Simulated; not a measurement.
## From response functions to U, by hand: GdPd3

Given the printed responses of GdPd3, obtain U by hand and check it against the program.

Calculated with an electronic-structure code; PBE, U by linear response; plane waves, U on orthogonalised atomic orbitals unless named otherwise, collinear spin, no spin–orbit coupling.

The database entry behind the starting cell differs from later determinations by our own check (about 0.3 % short), so it need not match the best structure at ambient conditions.

### Step 1. The structure

It takes space group Pm-3m (No. 221, cubic). Conventional cell: a = 4.080 Å, b = 4.080 Å, c = 4.080 Å, α = 90.00°, β = 90.00°, γ = 90.00°. Nearest to Gd lie 12 Pd at 2.88 Å. Pd has 4 Gd at 2.88 Å and 8 Pd at 2.88 Å nearest. Farther neighbours are not listed.

As a file:

```cif
data_structure
_symmetry_space_group_name_H-M 'P 1'
_symmetry_Int_Tables_number 1
_cell_length_a 4.0800
_cell_length_b 4.0800
_cell_length_c 4.0800
_cell_angle_alpha 90.000
_cell_angle_beta 90.000
_cell_angle_gamma 90.000
_cell_volume 67.92
loop_
_atom_site_label
_atom_site_type_symbol
_atom_site_fract_x
_atom_site_fract_y
_atom_site_fract_z
_atom_site_occupancy
Gd1 Gd 0.00000 0.00000 0.00000 1
Pd2 Pd 0.00000 0.50000 0.50000 1
Pd3 Pd 0.50000 0.00000 0.50000 1
Pd4 Pd 0.50000 0.50000 0.00000 1
```

### Step 2. The response run

input.yaml

```yaml
crystal:
  lattice:
    - [4.08, 0.0, 0.0]
    - [0.0, 4.08, 0.0]
    - [0.0, 0.0, 4.08]
  atoms:
    - { symbol: Gd, position: [0.0, 0.0, 0.0], spin: 7.7 }
    - { symbol: Pd, position: [0.0, 0.5, 0.5] }
    - { symbol: Pd, position: [0.5, 0.0, 0.5] }
    - { symbol: Pd, position: [0.5, 0.5, 0.0] }
magnetization:
  spin_polarized: true
kpoints:
  mp_grid: { grid: [8, 8, 8] }
hamiltonian:
  xc: pbe
  hubbard:
    sites: [{ species: Gd, l: f, u_eff: linear-response }]
    projectors: ortho-atomic
    lr: { qmesh: [2, 2, 2] }
scf:
  occupations: { method: fermi_dirac, width: 0.1 }
output:
  eigenvalues: true
```

Command:

```bash
$ dft run input.yaml --threads 4 --pin off --max-ram 8192MiB --backend cpu --events-out ev --progress --plain --runs-dir out
```

Numbers of over 12 decimals in the logs are rounded to 6 here.

The program printed:

```text
Engine: dft, aarch64-unknown-linux-gnu
Pseudopotentials: kind: paw
Pseudopotential: Gd, paw, valence charge 18, recommended cutoff 420 eV (normal), Gd.paw
Pseudopotential: Pd, paw, valence charge 18, recommended cutoff 420 eV (normal), Pd.paw
Functional definition: PBE
  parameter kappa = 0.804
  parameter beta = 0.066725
  exchange = pbe_x(kappa = kappa, mu = beta*pi^2/3)
[...]
k-point 1 ↑: bands = [... 32 lower, 16.6252, 17.7724, 17.8803, 18.2789, 18.5428, 18.5428, 18.8377, 21.2924, ... 8 higher]
  k-point 2 ↑: bands = [... 32 lower, 16.8055, 17.5347, 17.8663, 17.8663, 17.8875, 18.0329, 18.8385, 19.7281, ... 8 higher]
  k-point 34 ↓: bands = [... 32 lower, 21.2826, 21.2826, 21.2826, 21.7666, 21.7666, 21.7666, 21.9358, 21.9358, ... 8 higher]
Occupation matrices written to <dir>
[key lines of the parts left out:]
SCF converged after 20 iterations
Magnetization: 7.0574 μB (39.5287 up, 32.4713 down)
Free energy (F): -30253.898565 eV
Fermi energy:    18.890621 eV
```

The job ended after 1.8 min (4 threads of Arm Neoverse V1, shared host; peak memory 1 GiB; 7 min of CPU time).

The cell holds one Gd shell, so at each wavevector the bare response χ₀ and the screened one χ are single numbers (electrons per eV of shift):

| q (fractions) | weight | χ₀ | χ |
| --- | --- | --- | --- |
| 0 0 0 | 0.125 | -0.08851 | -0.06708 |
| 0 0 -0.5 | 0.375 | -0.08987 | -0.06724 |
| 0 -0.5 -0.5 | 0.375 | -0.09014 | -0.06751 |
| -0.5 -0.5 -0.5 | 0.125 | -0.08945 | -0.06718 |

### Step 3. U from the wavevectors

In the supercell that the mesh stands for, the matrices χ₀ and χ are diagonal in q. The on-site element of χ₀⁻¹ − χ⁻¹ is then the weighted mean of 1/χ₀(q) − 1/χ(q):

| q | 1/χ₀ | 1/χ | difference (eV) | × weight |
| --- | --- | --- | --- | --- |
| 0 0 0 | -11.298 | -14.908 | 3.609 | 0.451 |
| 0 0 -0.5 | -11.127 | -14.872 | 3.745 | 1.404 |
| 0 -0.5 -0.5 | -11.094 | -14.813 | 3.719 | 1.395 |
| -0.5 -0.5 -0.5 | -11.179 | -14.885 | 3.706 | 0.463 |

The sum is U = 3.71 eV.

### Step 4. A self-consistent U

input.yaml, the sections that differ from step 2:

```yaml
kpoints:
  mp_grid: { grid: [7, 7, 7] }
hamiltonian:
  xc: pbe
  hubbard:
    sites: [{ species: Gd, l: f, u_eff: self-consistent }]
    projectors: ortho-atomic
    lr: { max_cycles: 12 }
# crystal, magnetization, scf, output: as in step 2
```

The program printed:

```text
[...]
LR-U cycle 1: input U_eff = [0.000] eV
Crystal: 4 atoms, lattice volume = 67.917 Å³
Basis set: ecut = 420 eV, 1357 PW (Γ)
Bands: 48, of which v1, the nominal top of the filled ones, is band 36 counted from 1 (35 counted from 0)
Symmetry: 48 space group operations
[...]
k-points: 20 of 343
[...]
Starting moments: Σ|m| = 7.7 μB on 1 of 4 sites
[...]
k-point 1 ↑: bands = [... 32 lower, 16.6488, 17.7450, 17.8848, 18.2508, 18.4619, 18.4619, 18.8385, 21.0787, ... 8 higher]
  k-point 2 ↑: bands = [... 32 lower, 16.8623, 17.4535, 17.6572, 17.6572, 17.8306, 17.9997, 18.8394, 19.2849, ... 8 higher]
  k-point 19 ↓: bands = [... 32 lower, 20.7912, 21.1578, 21.1578, 21.4903, 21.4948, 21.4948, 21.5720, 21.6770, ... 8 higher]
Occupation matrices written to <dir>
[key lines of the parts left out:]
SCF converged after 17 iterations
Magnetization: 7.0677 μB (39.5338 up, 32.4662 down)
Free energy (F): -30253.941063 eV
Fermi energy:    18.991343 eV
```

Elapsed: 53 s, on 4 threads; peak memory 0.52 GiB; 3.3 min of CPU time.

This run (PBE, one cell, self-consistent) fed each U back as the input of the next response:

| cycle | U in (eV) | U out (eV) |
| --- | --- | --- |
| 1 | 0 | 3.616 |
| 2 | 3.616 | 2.313 |
| 3 | 2.313 | 2.79 |
| last | ? | ? |

Take U out as linear in U in through cycles 2 and 3: the slope is (2.79 − 2.313) / (2.313 − 3.616) = -0.366, and the fixed point U = (2.313 − (-0.366) × 3.616) / (1 − (-0.366)) = 2.66 eV.

### Step 5. What came out

| Quantity | Value |
| --- | --- |
| U by hand | 3.71 eV |
| the program's plain matrix element | 3.71 eV |
| the U that it reports | 3.71 eV |
| fixed point from cycles 2 and 3 | 2.66 eV |
| U after 7 cycles | 2.67 eV |

In words: The hand sum gives 3.71 eV against the program's plain element of 3.71 eV. The point q = 0 alone, where all images are shifted together, would give 3.61 eV. Inverting the averaged responses instead, 1/⟨χ₀⟩ − 1/⟨χ⟩ = 3.71 eV, leaves out how a shift on one site moves its neighbours. The line through two cycles predicts 2.66 eV; the run ended at 2.67 eV after 7 cycles. A slope between −1 and 0 makes the cycles close in from both sides. That run uses one cell, so its U is not converged with the distance between images. U belongs to the state on which the response was measured and to the projectors (ortho-atomic); the state printed in the log is the closing SCF at the computed U.

[Logs and program files are shortened in this print: banners, set-up blocks, solver, clock and traceback lines can be left out without a mark of their own.]

[Logs are printed without paths, hosts, clocks, repeated set-up lines and the standing remarks that a program may print on its own settings, such as how far it seeks lower states.]

[Hosts, paths, dates, database ids (printed as entryN), source tags and the programs' standing remarks are cut or masked in the printed files.]

[Where a cell is said to come from a database of computed structures, the database is the Materials Project.]
